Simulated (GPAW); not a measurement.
# Angle-resolved view of the (110) face of bcc W (7-atom slab), part 2 of 3

Wanted: the bands by layer, the work function or ionisation potential, and valence spectra of the (110) face of bcc W (7-atom slab). Spin–orbit coupling is left out of the bands unless a step names it.

From the literature, measured:
- Work function, clean W(110), literature thermionic value: 5.25 eV (thermionic emission (literature); single crystal used for calibration; Literature thermionic value used here to calibrate the spectrometer). Quoted in “Viable thermionic emission from graphene-covered metals”, 2012, arxiv:1204.5260.
- Relaxation, clean W(110), change of second interlayer spacing d23: 0 % (earlier experiment quoted in table; clean W(110) surface; quoted from earlier experiment, printed as 0 without uncertainty; caption gives percentage of the bulk lattice constant). Quoted in “Strain relaxation in small adsorbate islands: O on W(110)”, 2008, arxiv:0804.3953.
- Work function, clean W(110): 5.22 eV (Literature experimental value quoted in the paper's theory part, without source or temperature). Quoted in “Observation of hydrogen-induced Dzyaloshinskii-Moriya interaction and reversible switching of magnetic chirality”, 2021, arxiv:2103.01166.

GPAW 26.7.0; DFT, PBEsol, PAW datasets of GPAW, plane waves, scalar-relativistic.

So far, work function, upper face (eV): step 2 (relaxing the atoms) 4.86.

## Step 3: Layer-resolved bands, DOS and potential

This is the main run. States are solved along the surface zone's path and weighed by where they lie along the normal, since photoemission sees the top layers.

Input file run.py:

```python
import json
import numpy as np
from ase import Atoms
from ase.parallel import paropen
from gpaw import GPAW, PW, FermiDirac, Mixer, MixerDif, setup_paths

setup_paths.insert(0, '.')
atoms = Atoms(['W', 'W', 'W', 'W', 'W', 'W', 'W'],
              cell=[[3.165, 0.0, 0.0], [1.5825, 2.237993, 0.0], [0.0, 0.0, 27.427958]],
              scaled_positions=[[-0.0, 0.0, 0.740917], [0.5, 0.0, 0.662835], [0.0, 0.0, 0.581595], [0.5, 0.0, 0.5], [0.0, 0.0, 0.418405], [0.5, -0.0, 0.337165], [0.0, 0.0, 0.259083]],
              pbc=(True, True, True))
params = dict(mode=PW(420),
              xc='PBEsol',
              kpts={'size': (16, 16, 1), 'gamma': True},
              occupations=FermiDirac(0.05),
              nbands=-8,
              maxiter=200,
              txt='gs.txt',
              mixer=Mixer(0.05, 8, 80))
atoms.calc = calc = GPAW(**params)
atoms.get_potential_energy()
ef = calc.get_fermi_level()
nk, ns = len(calc.get_ibz_k_points()), calc.get_number_of_spins()
out = dict(free=atoms.get_potential_energy(force_consistent=True), ef=ef, nel=calc.get_number_of_electrons(), cell=atoms.cell[:], frac=atoms.get_scaled_positions(wrap=False),
           eig=[[calc.get_eigenvalues(k, s) for k in range(nk)] for s in range(ns)], forces=atoms.get_forces(apply_constraint=False))
out['v'] = calc.get_electrostatic_potential().mean(axis=(0, 1))
out['site_potential'] = calc.get_atomic_electrostatic_potentials()
dos = calc.dos(shift_fermi_level=False)
e = ef + np.arange(-30, 12, 0.05)
out['e'], out['dos'] = e - ef, dos.raw_dos(e, width=0.15)
kpts = [[0.5, 0.0, 0.0], [0.45, 0.0, 0.0], [0.4, 0.0, 0.0], [0.35, 0.0, 0.0], ..., [0.472222, -0.472222, 0.0]]  # list cut here
bands = calc.fixed_density(kpts=kpts, symmetry='off', txt='bands.txt', convergence={'bands': -2})
out['band_e'] = [[bands.get_eigenvalues(k, s) for k in range(len(kpts))] for s in range(ns)]
bands.write('bands.gpw', mode='all')
with paropen('out.json', 'w') as f:
    json.dump(out, f, default=lambda a: a.tolist())
```

Command:

```console
> gpaw-setup -f PBEsol W > setup.log
> OMP_NUM_THREADS=1 mpirun -n 4 gpaw python run.py > run.log
```

What it wrote:

```text
__  _  _
 | _ |_)|_||  |
 |__||  | ||/\| - 26.7.0

units:  Angstrom and eV
cores:  4
OpenMP: True

Versions:

Paths:

Git-hashes:

OMP_NUM_THREADS: 1

Environment variables:
  GPAW_CPUPY:          False
  GPAW_DEBUG:          False
  GPAW_MPI_BACKEND:    cgpaw
  GPAW_MPI_OPTIONS:    None
  GPAW_NO_C_EXTENSION: False
  GPAW_NO_GPU_MPI:     False
  GPAW_TRACE:          False
  GPAW_USE_GPUS:       False

Input parameters:
  mode=PW(ecut=420.0),
  kpts=MonkhorstPack(size=(16, 16, 1), gamma=True),
  maxiter=200,
  mixer=Pulay(name='pulay', nmaxold=8, beta=0.05, weight=80, sigma=0.015, g_ss=None),
  nbands=-8,
  occupations=Occupations(name='fermi-dirac', width=0.05, fixmagmom=False),
  xc=XC(name='PBEsol')

Diagonalizing LCAO Hamiltonian
Converting LCAO to pw mode

       W

           W

       W

           W

       W

           W

       W

Atoms  # Å, Bohr magnetons
|   | symbol |        x |        y |         z |    initial magnetic moments |
|---|--------|----------|----------|-----------|-----------------------------|
| 0 |      W | 0.000000 | 0.000000 | 20.321840 | ( 0.0000,  0.0000,  0.0000) |
| 1 |      W | 1.582500 | 0.000000 | 18.180211 | ( 0.0000,  0.0000,  0.0000) |
| 2 |      W | 0.000000 | 0.000000 | 15.951963 | ( 0.0000,  0.0000,  0.0000) |
| 3 |      W | 1.582500 | 0.000000 | 13.713979 | ( 0.0000,  0.0000,  0.0000) |
| 4 |      W | 0.000000 | 0.000000 | 11.475995 | ( 0.0000,  0.0000,  0.0000) |
| 5 |      W | 1.582500 | 0.000000 |  9.247747 | ( 0.0000,  0.0000,  0.0000) |
| 6 |      W | 0.000000 | 0.000000 |  7.106118 | ( 0.0000,  0.0000,  0.0000) |

Unit cell  # Å
| periodic |        x |        y |         z |   lengths |    angles |
|----------|----------|----------|-----------|-----------|-----------|
|      yes | 3.165000 | 0.000000 |  0.000000 |  3.165000 | 90.000000 |
|      yes | 1.582500 | 2.237993 |  0.000000 |  2.740970 | 90.000000 |
|      yes | 0.000000 | 0.000000 | 27.427958 | 27.427958 | 54.735611 |

Number of symmetries: 8
Symmetry operations  # r_c * U_cc + t_c -> r_c
|   | kind |            matrix            |
|---|------|------------------------------|
| 0 |  σ   |  1, 0, 0,  1,-1, 0,  0, 0, 1 |
| 1 |  C2  |  1, 0, 0,  1,-1, 0,  0, 0,-1 |
| 2 |  E   |  1, 0, 0,  0, 1, 0,  0, 0, 1 |
| 3 |  σ   |  1, 0, 0,  0, 1, 0,  0, 0,-1 |
| 4 |  C2  | -1, 0, 0,  0,-1, 0,  0, 0, 1 |
| 5 |  i   | -1, 0, 0,  0,-1, 0,  0, 0,-1 |
| 6 |  σ   | -1, 0, 0, -1, 1, 0,  0, 0, 1 |
| 7 |  C2  | -1, 0, 0, -1, 1, 0,  0, 0,-1 |

BZ-sampling:
  Number of BZ points: 256
  Number of IBZ points: 73

  Monkhorst-Pack size: [16, 16, 1]
  Monkhorst-Pack shift: [0.03125, 0.03125, 0.0]

K-points  # in reciprocal-cell coordinates
|     |                                coordinates |     weight |
|-----|--------------------------------------------|------------|
|   0 | (  0.00000000,   0.00000000,   0.00000000) | 0.00390625 |
|   1 | (  0.00000000,   0.06250000,   0.00000000) | 0.00781250 |
|   2 | (  0.00000000,   0.12500000,   0.00000000) | 0.00781250 |
|   3 | (  0.00000000,   0.18750000,   0.00000000) | 0.00781250 |
|   4 | (  0.00000000,   0.25000000,   0.00000000) | 0.00781250 |
|   5 | (  0.00000000,   0.31250000,   0.00000000) | 0.00781250 |
|   6 | (  0.00000000,   0.37500000,   0.00000000) | 0.00781250 |
|   7 | (  0.00000000,   0.43750000,   0.00000000) | 0.00781250 |
|   8 | (  0.00000000,   0.50000000,   0.00000000) | 0.00390625 |
|   9 | (  0.06250000,   0.06250000,   0.00000000) | 0.01562500 |
| ... |                                            |            |
|  72 | (  0.50000000,   0.50000000,   0.00000000) | 0.00781250 |

Plane wave coefficients: 3857
Cutoff: 420.0 eV

Spin-components: 1 (collinear spins)
Bands:           57
Projectors:      42
Spin-degeneracy: 2
Datatype:        complex128

  Storage: CPU
  Wave functions: 256_783_632 bytes (64_195_908 per core)
  Projectors: 99_109_472 bytes (24_777_368 per core)

Parallelization:
  kpt:    4
  domain: 1
  band:   1

Density:
  Valence electrons: 98.0
  Components: 1
  Grid points: [ 15  15 135]
  Charge: 0.0  # |e|

Potential:
  Grid points: [ 15  15 135]

species:
  W:
    name:    Tungsten
    Z:       74.0
    valence: 14
    core:    60
    charge:  0.0  # [|e|]
    compensation charges:
      type: gauss
      rc: 0.40  # [Å]
      lmax: 2
    cutoffs:
      filter: 2.36  # [Å]
      core: 3.02  # [Å]
    projectors
    | kind |    occ | energy [eV] | rcut [Å] |
    |------|--------|-------------|----------|
    |   5s |  2.000 |     -78.864 |    1.344 |
    |   6s |  2.000 |      -5.730 |    1.344 |
    |   5p |  6.000 |     -43.252 |    1.355 |
    |   6p |  0.000 |      -1.338 |    1.355 |
    |   5d |  4.000 |      -4.526 |    1.228 |
    |    d |        |      22.686 |    1.228 |

    Using partial waves for W as LCAO basis

Reference energy: -3070499.398217  # eV

eigensolver:
  PPCG
  Converge bands: occupied
  niter=2

density mixing:
  Pulay-Mixer
  Linear mixing parameters: 0.05
  Old densities: 8
  Fourier metric: weight=80, sigma=0.015

occupation numbers:
  Fermi-Dirac:
    width: 0.0500  # eV

poisson solver:
  ecut: 3360.0  # eV

xc functional:
  name: PBEsol with 2 nearest neighbor stencil

Initialization done in: 4.783 s

convergence criteria:
- Maximum [total energy] change in last 3 cyles: 0.0005 eV / valence electron
- Maximum integral of absolute [dens]ity change: 0.0001 electrons / valence electron
- Maximum integral of absolute [eigenst]ate change: 4e-08 eV^2 / valence electron
maximum number of iterations: 200

SCF iterations
|iter     |     time |      energy | eigst |  dens |
|---------|----------|-------------|-------|-------|
|iter:   1|       0s |  -86.067041 | +0.08 |       |
|iter:   2|       8s |  -85.697645 | -1.18 | -1.19 |
|iter:   3|      15s |  -85.270890 | -1.95 | -1.23 |
|iter:   4|      23s |  -84.578654 | -1.92 | -1.25 |
|iter:   5|      30s |  -83.887736 | -1.56 | -1.34 |
|iter:   6|      38s |  -84.027489 | -1.42 | -1.59 |
|iter:   7|      45s |  -83.698121 | -1.95 | -1.71 |
|iter:   8|      53s |  -83.721961 | -2.82 | -2.00 |
|iter:   9|      60s |  -83.698788c| -2.79 | -2.03 |
|iter:  10|      68s |  -83.703069c| -3.20 | -2.20 |
|iter:  11|      76s |  -83.709359c| -3.50 | -2.24 |
|iter:  12|      83s |  -83.706193c| -3.80 | -2.68 |
|iter:  13|      91s |  -83.706070c| -4.49 | -3.32 |
|iter:  14|      98s |  -83.706119c| -5.50 | -3.45 |
|iter:  15|     106s |  -83.706143c| -5.66 | -3.54 |
|iter:  16|     113s |  -83.706120c| -5.99 | -3.87 |
|iter:  17|     120s |  -83.706129c| -6.76 | -3.94 |
|iter:  18|     128s |  -83.706147c| -6.23 | -4.09c|
|iter:  19|     136s |  -83.706148c| -7.50c| -4.55c|

Converged in 19 steps
SCF loop duration: 143.009 s (7.527 s/step)
Energy contributions relative to reference atoms: (reference = -3070499.398217)

Energy contributions:
  Kinetic:          25.441685
  Coulomb:         -37.819638
  Zero:             -0.254888
  External:          0.000000
  Xc:              -71.053458
  Entropy:          -0.039699
  Spinorbit:         0.000000
  ----------------------------
  Free energy:     -83.725998
  Extrapolated:    -83.706148

dipole moment: (-88.664788, -58.518614, 0.000190)  # |e|*Ang

Fermi level: 6.204
Eigenvalues  # (at kpt = [0.000, 0.000, 0.000])
| band index |      eig [eV] | occ [0-2] |
|------------|---------------|-----------|
|          0 |       -67.741 |     2.000 |
|        ... |               |           |
|         42 |         4.783 |     2.000 |
|         43 |         4.786 |     2.000 |
|         44 |         4.955 |     2.000 |
|         45 |         5.052 |     2.000 |
|         46 |         5.053 |     2.000 |
|         47 |         5.076 |     2.000 |
|         48 |         5.405 |     2.000 |
|         49 |         5.562 |     2.000 |
|         50 |         6.499 |     0.006 |
|         51 |         6.551 |     0.002 |
|         52 |         6.981 |     0.000 |
|         53 |         7.758 |     0.000 |
|         54 |         7.883 |     0.000 |
|         55 |         7.940 |     0.000 |
|         56 |         8.036 |     0.000 |

No gap
No difference between direct/indirect transitions

Forces  # eV/Ang
|        x |       y |        z |
|----------|---------|----------|
| -0.00000 | 0.00000 | -0.02843 |  # W    0
| -0.00000 | 0.00000 |  0.02458 |  # W    1
|  0.00000 | 0.00000 | -0.15494 |  # W    2
|  0.00000 | 0.00000 |  0.00000 |  # W    3
|  0.00000 | 0.00000 |  0.15494 |  # W    4
|  0.00000 | 0.00000 | -0.02458 |  # W    5
| -0.00000 | 0.00000 |  0.02843 |  # W    6

Force computation time: 0.769  # s
```

The job ended after 4.6 min (4 MPI ranks of Arm Neoverse V1, shared host).

This step gave:

```yaml
free_energy: -83.7260 eV
fermi_energy: 6.204 eV
work_function_upper_face: 4.898 eV
work_function_lower_face: 4.898 eV
dos_at_the_fermi_level: 4.832 states/eV/cell
```

A(k,E), total over k along the path and E. Zero: Fermi level.

Values in eV⁻¹, 12 rows by 16 columns, each cell a mean:
```
0.2 0.1 0.1 0.1 0.0 0.2 1.2 0.2 0.1 0.1 0.0 0.0 0.1 0.2 0.1 0.2
4.0 1.4 0.2 0.2 0.1 1.1 2.3 3.7 0.5 0.2 0.2 0.1 0.3 2.0 2.0 3.0
2.4 3.8 2.5 1.7 0.2 2.9 4.0 2.3 3.9 2.3 1.4 1.0 2.5 2.2 1.5 2.9
1.6 0.9 2.2 2.9 3.0 4.1 2.2 1.3 1.6 2.3 2.8 4.1 3.3 2.2 2.5 2.2
2.0 0.9 3.1 3.4 5.1 2.9 1.9 2.1 0.8 3.5 3.8 1.7 1.3 2.8 2.7 1.9
2.5 4.4 5.8 7.8 7.0 2.0 1.6 2.7 4.9 6.5 7.6 6.1 3.7 1.9 3.1 2.7
2.8 5.6 4.1 2.3 3.9 3.0 1.9 3.6 5.8 3.2 2.6 5.6 4.9 4.1 3.9 2.6
4.9 3.3 2.5 2.1 1.2 2.4 3.2 4.5 3.0 2.4 2.0 1.9 4.4 4.8 5.4 5.0
1.9 2.0 0.3 0.2 1.3 4.0 2.8 2.0 1.6 0.2 0.2 1.9 4.1 6.8 4.6 2.2
2.8 2.0 2.0 0.6 2.3 3.5 4.7 2.5 2.2 1.3 1.0 2.1 2.6 0.7 1.7 3.2
2.5 2.0 1.8 2.8 1.3 1.4 1.9 2.7 1.5 2.3 2.6 1.4 0.6 0.1 0.1 1.7
0.1 1.1 1.1 1.0 1.2 0.2 0.1 0.1 1.4 1.0 1.0 1.1 0.1 0.1 0.1 0.1
```
Columns: k along the path (Å⁻¹) from 0 to 6.16 (not evenly spaced); rows upwards: E (eV) from -7.7 to 3.7.

A(k,E), top over k along the path and E. Zero: Fermi level.

Ten even steps from '_' (0.01 eV⁻¹) to '@' (2.99 eV⁻¹), each cell a mean:
```
____________________________________________________________
______________________::::__________________________________
::::__________________....::..____________________::--::::::
****++______________::::==****::________________::::......++
....++--::....______--**++..::++--::....____::--::......::::
--____--......____--==--::::__::::........::----::......----
....__::::--==----++----....____::..==----==++==--::..----__
..::____----..--++--==........__..==..::==--____::++==--....
..::::__======**==++........--__..======++______==::----....
::..--==--##@@@@##==..__......======@@@@****==++::....::..::
::----****++++++##..::..::::--++****++++****++--..::--==--::
..::++++==::..--====........--**++--....::++++::::------::..
==++++--::....::..----::--++++==--::..::--==****==------====
++==--------::..__::::::==++==------::::....--==++====**++++
..________________..::______________________::----++**--....
..::::..__________======::..::::__________..----++####--::..
--::::--..______--::==----::::::--________--::====..__==::--
::::....--____..::..::++--::::..::::____--....::______..--::
====::....==----__....--====--....----==::....__________..--
__..::......::......________..::__............______________
______..____..__..____________....__........________________
______....____....______________....______..________________
```
Columns: k along the path (Å⁻¹) from 0 to 6.16 (not evenly spaced); rows upwards: E (eV) from -7.7 to 3.7.

A(k,E), middle over k along the path and E. Zero: Fermi level.

Ten even steps from '_' (0.01 eV⁻¹) to '@' (4.71 eV⁻¹), each cell a mean:
```
____________________________________________________________
______________________....__________________________________
....__________________..__..______________________::..__....
%%**==______..______::..==##++--____..__________::........**
..::::**==--::______::--::..::==++==--::____..::::......::::
..____..........__::--::....____........::::::--::::....::..
________....::--::==----::______....::::--==--::::..::::..__
::..____....__::====::......______..____::..____..__....__::
..::____..::::--::==__..::::::____::::::..______::______::::
....::__::++##****::....__..--__..--****--::::--..____::::..
::::====******####::::..::::::++++******@@##::::..::..==--::
....==%%**--::--++--........::**##++::::--##**--==--==--::__
::--++==::....::::::::....::==++--::....----++++--====::--::
####++==--::::......::--==##**==----::::..::::==++====******
::..______________::..__....________________::::::--==--::::
......____________----::........__________..----==@@@@::::..
......::________::==++--::....::..________::..==##--..==::..
::......::____..::..--++==::....::..____::....--______::--::
====......::..::....::--++==--....::....::......________--==
..::::__..::::..__....__....--..__..::::..__..____________..
____....__....____..__________::..__....__..________________
______..________..____________......______..________________
```
Columns: k along the path (Å⁻¹) from 0 to 6.16 (not evenly spaced); rows upwards: E (eV) from -7.7 to 3.7.

Peaks of A(k,E) at the labelled points: for each region the eleven nearest the zero at most, each over 6 % of that point's highest, and the highest may be left out; weight and spread sum the levels within three half widths or 0.3 eV, so near peaks share levels. Peaks of the spectral function, the first 40 of 165 rows:

```csv
point,weight on,E (eV),A (1/eV),weight near the peak,rms spread of levels (eV)
"(½,0)",total,-3.5,8.767,4,0.116
"(½,0)",total,-3.24,6.29,6,0.209
"(½,0)",total,-3,8.425,4,0.118
"(½,0)",total,-1.94,3.698,1,0
"(½,0)",total,-1.58,3.833,1,0
"(½,0)",total,-1.26,3.699,1,0
"(½,0)",total,-0.48,3.613,1,0
"(½,0)",total,-0.12,3.58,1,0
"(½,0)",total,0.78,3.655,1,0
"(½,0)",total,1.12,3.789,1,0
"(½,0)",total,1.9,10.83,6,0.133
"(½,0)",top,-3.22,1.976,1.444,0.172
"(½,0)",top,-3,3.035,1.45,0.115
"(½,0)",top,-1.94,1.082,0.296,0
"(½,0)",top,-1.58,0.886,0.208,0
"(½,0)",top,-1.26,1.4,0.401,0
"(½,0)",top,-0.48,0.819,0.221,0
"(½,0)",top,-0.12,0.838,0.229,0
"(½,0)",top,0.78,1.5,0.427,0
"(½,0)",top,1.12,1.305,0.346,0
"(½,0)",top,1.88,2.687,1.102,0.08
"(½,0)",top,2.18,1.96,1.101,0.141
"(½,0)",middle,-4.56,1.457,0.581,0.136
"(½,0)",middle,-3.5,5.688,2.285,0.1
"(½,0)",middle,-3.02,2.366,1.1,0.123
"(½,0)",middle,-1.94,1.534,0.408,0
"(½,0)",middle,-1.58,2.062,0.583,0
"(½,0)",middle,-1.26,0.899,0.199,0
"(½,0)",middle,-0.48,1.975,0.559,0
"(½,0)",middle,-0.12,1.905,0.541,0
"(½,0)",middle,0.8,0.657,0.147,0
"(½,0)",middle,1.12,1.179,0.308,0
"(½,0)",middle,2,6.299,2.812,0.081
Γ,total,-2.94,3.705,1,0
Γ,total,-2.4,3.771,1,0
Γ,total,-1.74,7.405,3,0.084
Γ,total,-1.42,9.492,7,0.178
Γ,total,-1.16,12.53,6,0.124
Γ,total,-0.8,5.373,2,0.078
Γ,total,-0.66,4.963,2,0.078
```

[end of part 2 of 3]

[Logs are printed without paths, hosts, clocks, repeated set-up lines and the standing remarks that a program may print on its own settings, such as how far it seeks lower states.]

[Hosts, paths, dates, database ids (printed as entryN), source tags and the programs' standing remarks are cut or masked in the printed files.]

[Maps of the electrostatic potential energy from the unnamed code leave out the sawtooth potential of an applied field or a dipole correction, so their vacuum need not be flat; work functions include it.]
